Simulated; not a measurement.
# Screening in InSe (P-6m2)

How strongly does InSe (P-6m2) screen? Routes: perturbation theory, a sum over states and the RPA step of G0W0.

Calculated with an electronic-structure code; linear response on LDA, plane waves, PAW.

Most raw output is cut from this account.

## 1. The starting structure

The structure is hexagonal, space group P-6m2 (No. 187). Conventional cell: a = 3.975 Å, b = 3.975 Å, c = 16.264 Å, α = 90.00°, β = 90.00°, γ = 120.00°. Nearest to In lie 3 Se at 2.62 Å and 1 In at 2.74 Å. Nearest to Se lie 3 In at 2.62 Å. Se has 3 In at 2.62 Å nearest. Farther neighbours and most contacts between anions are not listed.

The structure was relaxed with LDA. The runs that relaxed it are not among those shown. The default PAW set here is soft_2. Its files were made with PBE.

## 2. Response to a homogeneous field

The response to a uniform field gives ε∞, a yardstick for the screening that GW builds on its mesh.

This step: dielectric response by perturbation theory, LDA, plane waves, PAW.

input.yaml reads:

```yaml
crystal:
  lattice:
    - [3.9748709455, 0.0, 0.0]
    - [-1.9874354728, 3.4423392156, 0.0]
    - [0.0, 0.0, 16.2636494814]
  atoms:
    - { symbol: In, position: [0.0, 0.0, 0.5842950809] }
    - { symbol: In, position: [0.0, 0.0, 0.4157049191] }
    - { symbol: In, position: [0.3333333333, 0.6666666667, 0.9156997426] }
    - { symbol: In, position: [0.3333333333, 0.6666666667, 0.0843002574] }
    - { symbol: Se, position: [0.6666666667, 0.3333333333, 0.8378264049] }
    - { symbol: Se, position: [0.6666666667, 0.3333333333, 0.1621735951] }
    - { symbol: Se, position: [0.3333333333, 0.6666666667, 0.6621026916] }
    - { symbol: Se, position: [0.3333333333, 0.6666666667, 0.3378973084] }
kpoints:
  mp_grid: { grid: [6, 6, 2] }
hamiltonian:
  xc: lda
scf:
  occupations: { method: fixed }
dielectric: {}
```

Run with:

```sh
$ dft run input.yaml --threads 3 --pin off --max-ram 92160MiB --backend cuda --events-out ev --progress --plain --runs-dir out --devices 1 --max-vram 13GiB
```

It took 2.2 min on 1 × NVIDIA H100 80GB HBM3 (shared by 6 runs) with 3 threads of AMD EPYC 7R13 (Zen 3), shared host; peak memory 9.9 GiB.

This step gave:

| Property | Result |
| --- | --- |
| stated error of ε∞ | 0.11 |

One over ε∞ averages 0.10, well under the quarter of exact exchange in PBE0, which by this rule of thumb may open the gap too far.

High-frequency dielectric tensor:

```
 8.94  0.00  0.00
 0.00  8.94  0.00
 0.00  0.00 13.48
```

Born effective charge (e), principal values of the symmetric part by kind of site:

```csv
atom,atoms with these values,low,middle,high,mean
In1,2,1.27,2.38,2.38,2.01
In3,2,1.37,2.32,2.32,2.00
Se5,2,-2.36,-2.36,-1.36,-2.03
Se7,2,-2.33,-2.33,-1.27,-1.98
```

In full for Se5:

```
-2.36  0.00  0.00
 0.00 -2.36  0.00
 0.00  0.00 -1.36
```

## 3. Independent-particle spectrum

The independent-particle spectrum shows where the oscillator strength lies, before excitons and local fields.

This step: independent-particle optics on LDA, plane waves, PAW.

Changes to input.yaml since step 2:

```diff
@@ -20,2 +20,4 @@
   occupations: { method: fixed }
-dielectric: {}
+  n_extra_bands: 152
+output:
+  optics: { e_range: [0, 25], de: 0.1, sigma: 0.2 }
```

The job ended after 4.1 min (1 × NVIDIA H100 80GB HBM3 (shared by 6 runs) with 3 threads; peak memory 2.5 GiB).

This step gave:

```
ε∞ without local fields (xx, yy, zz)                                   : 9.798, 9.798, 16.64
electrons in the f-sum (xx, yy, zz)                                    : 72.57, 72.57, 72.22
bands in the explicit sum (the static value is completed to all bands) : 210
```

The sum gives ε∞ = 9.80 and 16.64 without local fields.

The ε₂ has structure finer than the step of the table below, so its rows give means over 1 eV, whole bins alone (the curve runs from 0 to 25 eV). Peaks (eV: height): xx=yy 3.5: 17.5, 6.1: 10.5; zz 3.2: 18.9.

Independent particles, no local fields, Gaussian width 0.2 eV. The ε₂ by photon energy; means over each step:

```csv
photon energy (eV),xx=yy,zz
1,0.337,3.00
2,1.68,3.93
3,9.25,16.3
4,15.8,9.56
5,9.94,7.52
6,9.03,7.02
7,4.87,3.93
8,2.60,2.86
9,2.08,2.65
10,1.52,1.77
11,1.04,1.27
12,0.662,0.985
13,0.521,0.776
14,0.481,0.542
15,0.420,0.468
16,0.396,0.519
17,0.378,0.494
18,0.361,0.539
19,0.465,0.465
20,0.311,0.227
21,0.308,0.306
22,0.256,0.267
23,0.218,0.224
24,0.228,0.237
```

The loss function has structure finer than the step of the table below, so its rows give means over 1 eV, whole bins alone (the curve runs from 0 to 25 eV). Peaks (eV: height): xx=yy 15.2: 2.27, 19.2: 1.36; zz 14.3: 2.02, 17.1: 1.52, 19.1: 2.26.

Independent particles, no local fields, Gaussian width 0.2 eV. Table of loss function by photon energy; means over each step:

```csv
photon energy (eV),xx=yy,zz
1,0.00301,0.0218
2,0.00977,0.0158
3,0.0242,0.0442
4,0.0566,0.111
5,0.104,0.130
6,0.106,0.139
7,0.123,0.186
8,0.208,0.321
9,0.296,0.302
10,0.370,0.418
11,0.488,0.583
12,0.837,0.834
13,1.58,1.13
14,2.05,1.80
15,2.15,1.81
16,1.51,1.32
17,1.42,1.32
18,0.825,1.03
19,1.13,1.64
20,0.869,0.838
21,0.742,0.690
22,0.636,0.656
23,0.450,0.475
24,0.403,0.410
```

Independent particles, no local fields, Gaussian width 0.2 eV. The ε₁ by photon energy:

```csv
photon energy (eV),xx=yy,zz
0,9.76,16.6
1,10.3,11.0
2,12.4,13.9
3,17.0,10.3
4,5.13,-1.02
5,-2.38,1.23
6,-0.00678,0.0468
7,-4.06,-2.68
8,-2.48,-0.591
9,-1.65,-1.47
10,-1.35,-1.13
11,-1.05,-0.761
12,-0.607,-0.422
13,-0.245,-0.307
14,-0.00267,-0.0671
15,0.111,0.175
16,0.347,0.363
17,0.312,0.293
18,0.588,0.458
19,0.394,0.137
20,0.534,0.494
21,0.582,0.596
22,0.584,0.578
23,0.656,0.648
24,0.717,0.733
25,0.727,0.713
```

## 4. RPA screening from the G0W0 run

G0W0 replaces the xc potential by the self-energy, built once from these orbitals. Only a window of levels is corrected, while the sums run over the empty bands that the input names.

This step: G0W0 on LDA, plane waves, PAW.

Changes to input.yaml since step 3:

```diff
@@ -20,4 +20,7 @@
   occupations: { method: fixed }
-  n_extra_bands: 152
-output:
-  optics: { e_range: [0, 25], de: 0.1, sigma: 0.2 }
+gw:
+  n_empty_bands: 837
+  ecut_chi: 140.0
+  qp_bands: [v2, c2]
+  qp_kpoints: band_edges
+  screening: { model: contour_deformation }
```

It took 3.4 min on 1 × NVIDIA H100 80GB HBM3 (shared by 6 runs) with 3 threads; peak memory 4.3 GiB; 5.4 min of CPU time.

This step gave:

```yaml
bands_summed: 895
rpa_eps_infinity_on_this_mesh_eigenvalues: 9.259, 9.259, 304.9
plane_waves_in_the_screening_matrix: 823
g0w0_gap_on_the_mesh: 0.8078 eV
k_of_the_valence_top: 0, 0, 0
k_of_the_conduction_bottom: 0, 0, 0
starting_gap_on_the_mesh: 0.1714 eV
least_direct_g0w0_gap_on_the_computed_points: 0.8078 eV
```

The gap on the mesh goes from 0.17 eV to 0.81 eV, a correction of +0.64 eV. The program marks an edge row as in doubt. Between the two edge states, bare exchange in place of the xc potential would open the gap by 4.97 eV, and correlation takes back 4.34 eV.

Mean over the mesh in bins of 0.25 1/Å. Table of static inverse dielectric function, diagonal by length of q+G:

```csv
length of q+G (Å⁻¹),"static inverse dielectric function, diagonal"
0.33,0.155
0.53,0.202
0.76,0.266
1.03,0.352
1.26,0.430
1.50,0.502
1.75,0.573
2.00,0.637
2.24,0.695
2.49,0.743
2.75,0.783
3.00,0.818
3.25,0.847
3.50,0.873
3.75,0.895
4.01,0.914
4.26,0.929
4.50,0.942
4.75,0.952
5.00,0.961
5.25,0.968
5.50,0.974
5.75,0.979
5.97,0.983
```

## 5. The values together

Times are wall times on 1 × NVIDIA H100 80GB HBM3 (shared by 6 runs) with 3 threads of AMD EPYC 7R13 (Zen 3), shared host, good to a factor of about two.

```csv
method,mesh,"ε∞, low",middle,high,mean,time
perturbation theory (local fields and xc kernel),6×6×2 (response on 1152 points),8.94,8.94,13.48,10.45,2.2 min
sum over states (no local fields),6×6×2,9.80,9.80,16.64,12.08,4.1 min
"RPA with local fields, on the GW mesh",6×6×2,9.26,9.26,304.86,107.79,3.4 min
```

## 6. Outcome

| Property | Result |
| --- | --- |
| perturbation theory (local fields and xc kernel) | 8.94, 8.94, 13.48 |
| sum over states (no local fields) | 9.80, 9.80, 16.64 |
| RPA with local fields, on the GW mesh | 9.26, 9.26, 304.86 |

What this shows: Mean Born effective charge: In1 2.01, In3 2.00, Se5 -2.03, Se7 -1.98 e. Distinct peaks of the ε₂ (xx=yy) stand at 3.5 and 6.1 eV; the one at 3.5 eV is strongest. The most distinct maxima of the loss function (xx=yy) lie at 15.2 and 19.2 eV, the highest at 15.2 eV. The sum without local fields gives 12.08 in the mean against 10.45 by perturbation theory; local fields lower ε∞ and the xc kernel gives part of it back, though the sum also carries the error of its own mesh. The RPA values on the 6×6×2 mesh average 10.31 times those of perturbation theory (means 107.79 and 10.45, which can hide unlike anisotropies). Without the xc kernel RPA should lie a little lower; it lies higher here. Perturbation theory sums its response on a denser mesh of its own, so the coarser sum of the GW run is the likely cause. LDA usually puts the gap too low, which tends to raise ε∞. Ions are clamped, so the lattice part of the static constant is not in these numbers.

[Paths, hosts, dates, memory and timing lines, banners, echoed tables and standing remarks are left out of the program output.]

[Logs are printed without paths, hosts, clocks, repeated set-up lines and the standing remarks that a program may print on its own settings, such as how far it seeks lower states.]

[Runs of the session that timed out or met a known fault of the program may be left out.]

[Cells called generated may have been cut or substituted from an entry of the Crystallography Open Database or the Materials Project.]

[Hosts, paths, dates, database ids (printed as entryN), source tags and the programs' standing remarks are cut or masked in the printed files.]
